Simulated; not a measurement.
# MgO (Fm-3m): H_O, q = +1, part 2 of 2

One charge state (+1) of a hydrogen on a lattice site in MgO (Fm-3m), run in a cell of 64 host atoms with 1 O taken out and 1 H put in.

Plane-wave PAW DFT, LDA; relaxation and single points of a defect supercell at fixed charge in a uniform background.

So far: The structure; Relaxation, LDA.

### 3. Levels and charges at this geometry

Level of this step: plane-wave PAW DFT, LDA; single point of a charged defect supercell on the structure relaxed with LDA.

This run also reports how far each state near the gap is spread.

File qp1.point/input.yaml:

```yaml
crystal:
  checkpoint: "../qp1.relax_smeared.run"
  host: checkpoint
total_charge: 1
basis:
  ecutwfc: 420
  xc_grid: 2
hamiltonian:
  xc: lda
kpoints:
  mp_grid: { grid: [1, 1, 1] }
scf:
  occupations: { method: fermi_dirac, width: 0.01 }
  max_iter: 60
output:
  forces: true
  eigenvalues: true
  charged_corrections:
    epsilon: 3.25
    static_epsilon: 10.37
    defect_position: [0.25, 0.5, 0.5]
  eigenstates: { localisation: true }
  populations: true
  band_densities: [{ bands: [v1, v1] }, { bands: [c1, c1] }]
  write_density: true
  write_potential: true
  volumetric_format: npy
checkpoint:
  write: "../qp1.point.run"
  compress: false
  write_wavefunctions: false
  write_every: 100000
```

Command:

```
dft run input.yaml --threads 4 --pin off --max-ram 7536MiB --backend cpu --events-out ev --progress --plain --runs-dir out
```

Numbers of over 12 decimals in the logs are rounded to 6 here.

The log of the run:

```text
[...]
Warning: at least one further symmetry operation maps every atom of the structure, as the run holds it, onto an atom to within 1.64e-5 (fractional), and is not used: to satisfy it, and what else the atoms miss by up to 2.00e-5, twice [...]
crystal.checkpoint: the structure is that of <dir>, a `relax` run, at its step 5: its result, under lda at a charge of 1 e; 64 atoms read, 0 with a starting moment; no density is read with it (checkpoint.read); crystal.structure_sha256 for this input is
[...]
Crystal: 64 atoms, lattice volume = 575.587 Å³
Basis set: ecut = 420 eV, 11123 PW (Γ), exchange–correlation on 120×120×120 points (8 copies of the dense FFT grid, shifted against one another)
Bands: 317, of which v1, the nominal top of the filled ones, is band 253 counted from 1 (252 counted from 0)
Symmetry: 1 space group operations
[...]
k-points: 1
[...]
SCF iter   1: F=—  HF=-78190.650423 eV  |F-HF|=—  |Δ(HF+E_count)|=         —  Δρ=1.39e-2  dr2=1.09e0  ethr=1.77e-3  ⟨swp⟩=6.0  Hψ=1215  notcnv=0  defer=7
[...]
SCF iter   9: F=-78190.217929 eV  HF=-78190.217929 eV  |F-HF|=2.01e-9  |Δ(HF+E_count)|=   8.06e-8  Δρ=1.18e-6  dr2=5.42e-9  ethr=1.98e-11  ⟨swp⟩=15.0  Hψ=2393  notcnv=0
SCF 1 converged in 9 iterations: F = -78190.217929 eV  dr2 = 5.42e-9
[...]
SCF converged after 9 iterations
Free energy (F): -78190.217929 eV
[...]
Internal energy: -78190.217929 eV  (E = F + TS)
E sigma→0 (E₀):  -78190.217929 eV
Fermi energy:    10.762877 eV
[...]
--- Forces (eV/Å), atoms counted from 1 ---
  atom   1  Mg    -0.00015496    -0.00016337     0.00052213
  atom   2  Mg    -0.00082117    -0.00045191    -0.00078010
  [... 9 atoms left out ...]
  atom  12  Mg    -0.00047946     0.00258417     0.00007359
  [... 6 atoms left out ...]
  atom  19  Mg     0.00101473     0.00013457     0.00287869
  [... 5 atoms left out ...]
  atom  25  Mg     0.00315129    -0.00005053     0.00023820
  [... 1 atom left out ...]
  atom  27  Mg     0.00040838     0.00013786    -0.00296706
  atom  28  Mg    -0.00034910    -0.00300854    -0.00000916
  atom  29  O      0.00103578     0.00007269    -0.00125949
  atom  30  O      0.00123706    -0.00119926    -0.00014404
  atom  31  H     -0.00029264     0.00000593    -0.00003756
  atom  32  O     -0.00029195    -0.00142286    -0.00128449
  [... 24 atoms left out ...]
  atom  57  Mg    -0.00282662     0.00010460    -0.00024269
  [... 7 atoms left out ...]
  max |Σ_I F_I| component: 2.02e-7 eV/Å
--- Charged-cell corrections in eV (Makov–Payne, q = +1.000 e, ε = 3.250 of the electrons, 10.370 with the ions) ---
[...]
E_corr1          = +0.755625  (monopole, q²α_M/2εL)
  F Makov-Payne    = n/a  (the rows are of the electrons' constant alone; dft place-levels tells what screens the charge)
[...]
--- Band table (eV) ---
[...]
--- Löwdin populations: 64 sites ---
  site symbol       q [e]
     0     Mg      8.4697
     1     Mg      8.4692
  [... 9 atoms left out ...]
    11     Mg      8.4784
  [... 6 atoms left out ...]
    18     Mg      8.4784
  [... 5 atoms left out ...]
    24     Mg      8.4784
  [... 1 atom left out ...]
    26     Mg      8.4784
    27     Mg      8.4784
    28      O      7.3719
    29      O      7.3719
    30      H      1.6315
    31      O      7.3719
  [... 24 atoms left out ...]
    56     Mg      8.4784
  [... 7 atoms left out ...]
  spilling = 0.009317 (of n_electrons = 506.000000)
--- Band densities, each state counted as filled ---
  window                                       electrons  max residual (eV)  cut levels
  bands: [v1, v1]                               2.000000             1.2e-9           1
  bands: [c1, c1]                               2.000000             8.0e-5           0
```

Elapsed: 4.1 s, on 4 threads of Intel Xeon Platinum 8488C (Sapphire Rapids), shared host; peak memory 0.9 GiB; 14 s of CPU time.

In the SCF lines HF is the Harris–Foulkes energy and dr2 the Hartree energy of the density residual, in eV; the loop may stop once dr2 is under the threshold and the program's other checks hold. Hψ counts applications of the Hamiltonian.

From eigenstates.tsv, first k-point; energies on the run's zero. The participation number counts the atoms that a state is spread over, of 64; bands count from 0.

```csv
spin,band,energy (eV),occupation,participation,largest share on,share
both,247,7.505,2.00,20.8,O13,0.09
both,248,7.505,2.00,20.4,O5,0.09
both,249,7.505,2.00,15.9,O40,0.09
both,250,8.109,2.00,33.2,O39,0.04
both,251,8.109,2.00,33.2,O39,0.04
both,252,8.109,2.00,32.7,O55,0.04
both,253,13.406,0.00,63.0,O39,0.02
both,254,14.712,0.00,9.8,H31,0.26
both,255,14.712,0.00,9.7,H31,0.26
both,256,14.712,0.00,10.0,H31,0.26
both,257,16.172,0.00,59.7,O48,0.02
```

Under LDA at the zone centre alone, the highest filled state is spread over 33 of 64 atoms, and the lowest empty one, 5.30 eV above it, is spread over 63 of 64 atoms.

Valence electrons by atom (Löwdin), nearest atoms first, with the excess over far atoms of the same element, which can also hold differences between inequivalent host sites (the log counts sites from 0):

```csv
atom,distance from the centre (Å),electrons,excess
H31,0.01,1.631,-
Mg28,2.16,8.478,0.009
Mg25,2.16,8.478,0.009
Mg27,2.17,8.478,0.009
Mg19,2.17,8.478,0.009
Mg57,2.17,8.478,0.009
Mg12,2.17,8.478,0.009
O30,2.90,7.372,-0.001
```

Smooth density of the highest filled band in the ac plane at fractional y = 0.500, through the centre, with atoms of Mg and O and H within 0.45 Å of it.

Values in units of 1e-2 Å⁻³, 12 rows by 16 columns, each cell a mean:
```
0.0 0.0 0.3 1.9 2.5 0.7 0.1 0.0 0.0 0.0 0.2 1.6 2.3 0.6 0.1 0.0
0.3 0.1 0.0 0.1 0.2 0.0 0.1 0.3 0.2 0.0 0.0 0.1 0.2 0.1 0.0 0.1
3.5 1.0 0.1 0.0 0.0 0.0 0.4 2.7 2.7 0.6 0.1 0.0 0.0 0.0 0.2 1.6
2.1 0.5 0.1 0.0 0.0 0.0 0.3 1.2 2.6 0.7 0.1 0.0 0.0 0.0 0.3 1.9
0.2 0.1 0.0 0.0 0.0 0.0 0.1 0.1 0.2 0.1 0.1 0.4 0.5 0.1 0.0 0.1
0.0 0.0 0.0 0.0 0.0 0.0 0.0 0.0 0.0 0.0 0.3 2.7 4.1 0.9 0.1 0.0
0.0 0.0 0.0 0.0 0.0 0.0 0.0 0.0 0.0 0.0 0.3 2.0 2.9 0.6 0.1 0.0
0.3 0.1 0.0 0.0 0.0 0.0 0.1 0.2 0.4 0.1 0.0 0.2 0.2 0.1 0.1 0.3
3.2 0.8 0.1 0.0 0.0 0.0 0.4 2.1 3.6 0.9 0.1 0.0 0.0 0.0 0.3 2.5
2.4 0.8 0.1 0.0 0.0 0.0 0.3 1.9 1.7 0.3 0.0 0.0 0.0 0.0 0.1 0.9
0.1 0.1 0.1 0.3 0.4 0.1 0.0 0.1 0.1 0.0 0.1 0.3 0.4 0.1 0.0 0.1
0.0 0.0 0.4 3.0 4.0 1.1 0.1 0.0 0.0 0.0 0.3 2.5 3.6 0.8 0.1 0.0
```
Columns run along a (8.3 Å), rows up along c (8.3 Å). Atoms in or near the plane, at fractional coordinates: Mg at (0.00, 0.00), Mg at (0.25, 0.24), O at (0.00, 0.25), O at (0.25, 0.00), Mg at (0.99, 0.50), Mg at (0.25, 0.76), O at (0.00, 0.75), H at (0.25, 0.50), Mg at (0.50, 0.00), Mg at (0.75, 0.25), O at (0.50, 0.25), O at (0.75, 0.00), Mg at (0.51, 0.50), Mg at (0.75, 0.75) and more.

Smooth density of the lowest empty band in the ac plane at fractional y = 0.500, through the centre, with atoms of Mg and O and H within 0.45 Å of it.

Ten steps, logarithmic in the rise over the least value, from '_' (0.000 Å⁻³) to '@' (0.051 Å⁻³), each cell a mean:
```
==--==::++%%%%++::==--====----::##%%##--::----
--====--::====::--====----==--::--==--::--==--
::--====--::..--====--::::--==--::::::--==--::
==::--====----====--::====::--==------==--..==
%%++::----====----::++%%%%++::----==----::==%%
@@++..::--====--::..++@@@@**..--==++==--..++@@
++--..::::____..::..::++**--::==--==--==----**
..........______........::::======--======::::
::::..__..::::..__..::::--======--::--======--
::::....==****==..__..::--====::--++--::====--
--____--**%%@@**--____--==--::--##@@##--::--==
--____--##@@@@##--____--==--::--%%@@%%==::--==
::..__::++####++::__..::------::++##++::------
::::..__::====::__..::::--====--::::::--====--
........__....__........::--======--======--::
==....::..____..::....====::--====--====--::==
%%==..::::::::::::..==##%%++::----++==--::++%%
@@**..----====----..++@@@@**..----++----..++@@
**--::====----====----****--::----------::::**
::::======::::======::::..::--==--::--==--::..
--======::::::::======----====--..::::::====--
--====----####==::====--------::++##++::------
++==--::**@@@@**::----++==--::--##@@%%--::--==
```
Columns run along a (8.3 Å), rows up along c (8.3 Å). Atoms in or near the plane, at fractional coordinates: Mg at (0.00, 0.00), Mg at (0.25, 0.24), O at (0.00, 0.25), O at (0.25, 0.00), Mg at (0.99, 0.50), Mg at (0.25, 0.76), O at (0.00, 0.75), H at (0.25, 0.50), Mg at (0.50, 0.00), Mg at (0.75, 0.25), O at (0.50, 0.25), O at (0.75, 0.00), Mg at (0.51, 0.50), Mg at (0.75, 0.75) and more.

Electrostatic potential energy in the ac plane at fractional y = 0.500, through the centre, with atoms of Mg and O and H within 0.45 Å of it. With pseudopotentials it is smooth inside the atoms' cores, unlike the true potential.

Ten even steps from '0' (-69 eV) to '9' (11 eV), each cell a mean:
```
14897447985126995458972
68999879998678998789987
99999999999999999999999
89998668999899998789999
46996115997458984148996
25885004895247971017984
46997437996458984248995
89999889999889998789999
99999999999999999999999
68999999998668998789986
15899779986115995358961
04899559985004884248850
47999999997447997579974
89999999999889999999998
99999999999999999899999
68998668998679986468997
35996115995348972027984
35985004896348972027984
78997447998779986468997
99999889999999999899999
88999999999889999999998
36998558996347997569984
03896336983006984248960
```
Columns run along a (8.3 Å; values clipped at the 3rd and 97th percentile), rows up along c (8.3 Å). Atoms in or near the plane, at fractional coordinates: Mg at (0.00, 0.00), Mg at (0.25, 0.24), O at (0.00, 0.25), O at (0.25, 0.00), Mg at (0.99, 0.50), Mg at (0.25, 0.76), O at (0.00, 0.75), H at (0.25, 0.50), Mg at (0.50, 0.00), Mg at (0.75, 0.25), O at (0.50, 0.25), O at (0.75, 0.00), Mg at (0.51, 0.50), Mg at (0.75, 0.75) and more.

From the caveats of place-levels on the LDA run of this state at the zone centre alone, each cut to its opening words:

- charge +1: it parts from the run at its places by a charge that spreads by about 3.3 Å along one vector (1.4 Å or more is wide), by its potential at epsilon 3.25, taken [...]
- charge +1: its only k-point is the zone centre, where a defect's energies can be off by tenths of an eV or more

### 4. Outcome

| Quantity | Value |
| --- | --- |
| charge | +1 |
| total moment | none, the run has no spin polarisation |
| energy gained in the first finished relaxation of this state as set up | 1.61 eV, from the randomly displaced start |
| largest displacement from the ideal sites | 0.09 Å |
| neighbours of H31 | Mg 2.17, Mg 2.17, Mg 2.17, Mg 2.17, Mg 2.17, Mg 2.17 Å |
| move of H31 off its site | 0.00 Å |
| highest filled state at the first k-point | spread over 33 of 64 atoms |
| lowest empty state at the first k-point | 5.30 eV above it, spread over 63 of 64 atoms |

At charge +1 the cell relaxes by 1.61 eV from its start (a figure that depends in part on that start) in its first finished relaxation; after the last one (LDA) atoms stand up to 0.09 Å from the ideal sites; at the first k-point the highest filled state is spread over 33 of 64 atoms and the lowest empty one lies 5.30 eV above it. place-levels (LDA) holds charge +1 at 0 μB. The energy fell by 1.610 eV from the randomly displaced start; against the sites as typed, Mg27 ends farthest off, by 0.09 Å, once the mean shift is taken out. Against a neutral run at the same places, place-levels reads the difference in charge as wide (3.28 Å where it is widest against the cell, wide from 1.44 Å); the carrier so read can be that of either run. Keep in mind: sampling at the zone centre alone can move energies of charged and open-shell states by tenths of an eV or more in cells of this size; the images are only 8.3 Å apart; LDA makes the gap too small and tends to spread out bound carriers.

[Logs are printed without paths, hosts, clocks, repeated set-up lines and the standing remarks that a program may print on its own settings, such as how far it seeks lower states.]

[Hosts, paths, dates, database ids (printed as entryN), source tags and the programs' standing remarks are cut or masked in the printed files.]

[A defect's name tells the site on which it was built; relaxed atoms can leave that site.]

[For some hosts the program warned that the k-mesh of the response run may be too coarse for force constants and the static dielectric constant; such warnings are not shown here.]
